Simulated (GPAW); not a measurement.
# Refractive index of α-Ga₂O₃ from Moss's rule and Penn's model, with constants fixed on Al₂O₃

Corundum-structured gallium oxide, α-Ga₂O₃, is grown as a wide-gap semiconductor film on sapphire, which has the same structure. The refractive index of the film governs reflection at the interface and the thickness read from interference fringes. Can it be had from alumina's dielectric constant and a few properties of the two crystals? We try three scalings, for the electronic constant $\varepsilon=n^2$ well below the absorption edge and averaged over direction.

## Two models, three scalings

**Moss.** In a medium of dielectric constant $\varepsilon$ the Coulomb attraction is reduced by the factor $1/\varepsilon$, and hydrogen-like levels shrink as $1/\varepsilon^2$. Moss's rule assumes that the gap shrinks in the same way:

$$n^4E_g=\varepsilon^2E_g=K .$$

This is a heuristic step, since a band gap is not a hydrogenic binding energy. For $E_g$ we take the least direct gap throughout.

**Penn.** We start from the static response of a set of oscillators with strengths $f_j$, summing to one, and energies $E_j$:

$$\varepsilon-1=(\hbar\omega_p)^2\sum_j\frac{f_j}{E_j^2}.$$

Replacing all the energies by one average gap $E_P$ gives

$$\varepsilon-1=\left(\frac{\hbar\omega_p}{E_P}\right)^2,\qquad
(\hbar\omega_p)^2=8\pi\,\frac{z}{V}\,\frac{e^2}{4\pi\varepsilon_0}\,\frac{\hbar^2}{2m_0},$$

with $z$ valence electrons in the volume $V$ per atom. Local fields are absorbed into $E_P$ when it is fitted to the reference crystal.

The average gap of the second crystal needs a further assumption. The first choice is a constant excess over the direct gap, $E_P=E_g+B$. The second is $E_P\propto d^{-2}$, as for free-electron energies and Harrison's hopping terms. With $d\propto V^{1/3}$ and equal $z$, it leads to

$$\varepsilon-1\propto V^{-1}d^{4}\propto V^{1/3}.$$

## From alumina to gallium oxide

Index 1 denotes Al₂O₃ and index 2 denotes α-Ga₂O₃. The electron count takes three electrons from each metal atom and six from each oxygen.

| quantity | symbol | value | unit | origin |
| --- | --- | --- | --- | --- |
| electronic dielectric constant of Al₂O₃ (RPA with local fields, mean) | $\varepsilon_1$ | 3.062 | – | computed [1] |
| least direct gap of Al₂O₃ on the mesh | $E_1$ | 6.168 | eV | computed [2] |
| volume per atom of Al₂O₃ | $V_1$ | 8.502 | Å³ | from the cell |
| least direct gap of this crystal on the mesh | $E_2$ | 2.940 | eV | computed [2] |
| volume per atom of this crystal | $V_2$ | 9.697 | Å³ | from the cell |
| origin of the cells: reference; this crystal | $\text{cells}$ | measured (diffraction); relaxed in a database (semilocal DFT) | – | structures |
| valence electrons per atom, both crystals | $z$ | 4.8 | – | counted from the periodic table |

[1] Computed: GPAW 26.7.0, DFT, PBE, plane-wave PAW (GPAW data sets), scalar-relativistic, linear-response TDDFT, optical limit.

[2] Computed: GPAW 26.7.0, DFT, PBE, plane-wave PAW (GPAW data sets), scalar-relativistic, ground state.

Constants: $\hbar^2/2m_0$ = 3.81 eV Å²; $e^2/4\pi\varepsilon_0$ = 14.4 eV Å.

Moss's constant follows from alumina, and the estimate from the direct gap of gallium oxide:

$$K=\varepsilon_1^2E_1=3.062^2\times6.168\ \text{eV}=57.83\ \text{eV},$$

$$\varepsilon_M=\sqrt{\frac{K}{E_2}}=\sqrt{\frac{57.83}{2.940}}=4.435 .$$

For Penn's model we first need alumina's plasma energy. The units under the root are eV Å · eV Å² / Å³ = eV².

$$\hbar\omega_{p,1}=\sqrt{\frac{8\pi\times4.8}{8.502}\times14.4\times3.81}\ \text{eV}=27.90\ \text{eV}$$

$$E_{P,1}=\frac{\hbar\omega_{p,1}}{\sqrt{\varepsilon_1-1}}=\frac{27.90\ \text{eV}}{\sqrt{3.062-1}}=19.43\ \text{eV}$$

$$B=E_{P,1}-E_1=(19.43-6.168)\ \text{eV}=13.26\ \text{eV}$$

For gallium oxide the larger volume dilutes the electrons:

$$\hbar\omega_{p,2}=\sqrt{\frac{8\pi\times4.8}{9.697}\times14.4\times3.81}\ \text{eV}=26.13\ \text{eV}$$

$$\varepsilon_P=1+\left(\frac{\hbar\omega_{p,2}}{E_2+B}\right)^2=1+\left(\frac{26.13}{2.940+13.26}\right)^2=3.602$$

$$n=\sqrt{\varepsilon_P}=\sqrt{3.602}=1.898$$

Bond-length scaling needs only the volumes:

$$\varepsilon_d=1+(\varepsilon_1-1)\left(\frac{V_2}{V_1}\right)^{1/3}=1+(3.062-1)\left(\frac{9.697}{8.502}\right)^{1/3}=3.154 .$$

## How much of the change is predicted

The reference is a linear-response calculation for α-Ga₂O₃ in the random-phase approximation with local fields, built on PBE states. It tests the scalings within one level of theory, not against a measured index.

| quantity | this estimate | held against | unit | estimate less reference |
| --- | --- | --- | --- | --- |
| Moss's rule, against the calculation on this crystal (RPA with local fields) | 4.435 | 4.091 (a) | – | +0.34 (+8.4 %) |
| Penn, constant excess, against the calculation on this crystal (RPA with local fields) | 3.602 | 4.091 (a) | – | −0.489 (−12.0 %) |
| Penn, bond-length scaling, against the calculation on this crystal (RPA with local fields) | 3.154 | 4.091 (a) | – | −0.937 (−23 %) |

(a) Full calculation, as in [1].

Since $n=\sqrt\varepsilon$, the relative errors in the index are about half as large: roughly 4 % too high for Moss, 6 % too low for Penn with constant excess, and 12 % too low for bond-length scaling.

These percentages flatter the models, because alumina's value already holds much of the answer. The harder test is the rise from alumina to gallium oxide, which is 4.091 − 3.062, or about 1.0, in the full calculations. Moss gives 1.373, a third too much. The constant excess gives 0.540, about half. Bond-length scaling gives 0.092, so it hardly improves on copying alumina's constant.

The failure of bond-length scaling can be argued from chemistry. Gallium is less electropositive than aluminium, so its oxide is less ionic, and lower ionicity narrows the average gap at fixed bond length. The scaling sees only the volume, while the direct gap falls by more than half.

The constant excess does register that fall, but lowers $E_P$ only from 19.43 to 16.20 eV. To reach the reference, $\varepsilon-1$ would have to be about a fifth larger, which at the same plasma energy means an average gap of about 15 eV. The average gap must therefore fall by more electronvolts than the direct gap does, and a constant excess cannot allow for that. The response of gallium's filled 3d shell is not the cause of this miss: the full calculation keeps that shell frozen in the core and counts the same valence electrons as $z$.

Moss's rule errs the other way because it lets one point of the zone speak for all of it. The least direct gap has fallen by a larger fraction than the average gap, and the rule would even diverge if the direct gap closed. It also leaves out the dilution of the electrons, which by itself would lower the estimate.

The full calculations use the same method for both crystals and include empty bands up to a similar energy, so the rise between them is a fair test of the scalings. The cells do differ in origin, one measured and one relaxed, which can shift the gaps and the rise a little.

For this pair, then, the index can be estimated from alumina's constant and the two gaps: Moss's rule comes closest, about 4 % above the full calculation, provided that both gaps come from the same kind of calculation. Semilocal gaps are generally too small, so $K$ as found here must not be combined with a measured gap. The constant-excess form is more forgiving: only the difference of the two gaps enters, and an error common to both drops out.

Wall times in the study that this comes from, which may hold more runs than are used here (GPAW, PBE, 10 atoms, k-mesh 6×6×6, cutoff 450 eV), all on 1 thread of Arm Neoverse V2, shared host:

| run | formula | local-field cutoff | wall time |
| --- | --- | --- | --- |
| SCF | Ga2O3 | – | 63 s |
| states at fixed density | Ga2O3 | – | 2.4 min |
| dielectric function | Ga2O3 | 60 eV | 36 s |
| SCF | Al2O3 | – | 54 s |
| states at fixed density | Al2O3 | – | 2 min |
| dielectric function | Al2O3 | 60 eV | 28 s |

Each time is that of one step. Some steps read the files of earlier runs, which need not all be listed here.

[Starting structures of one or more of these runs were taken from the Crystallography Open Database and the Materials Project.]
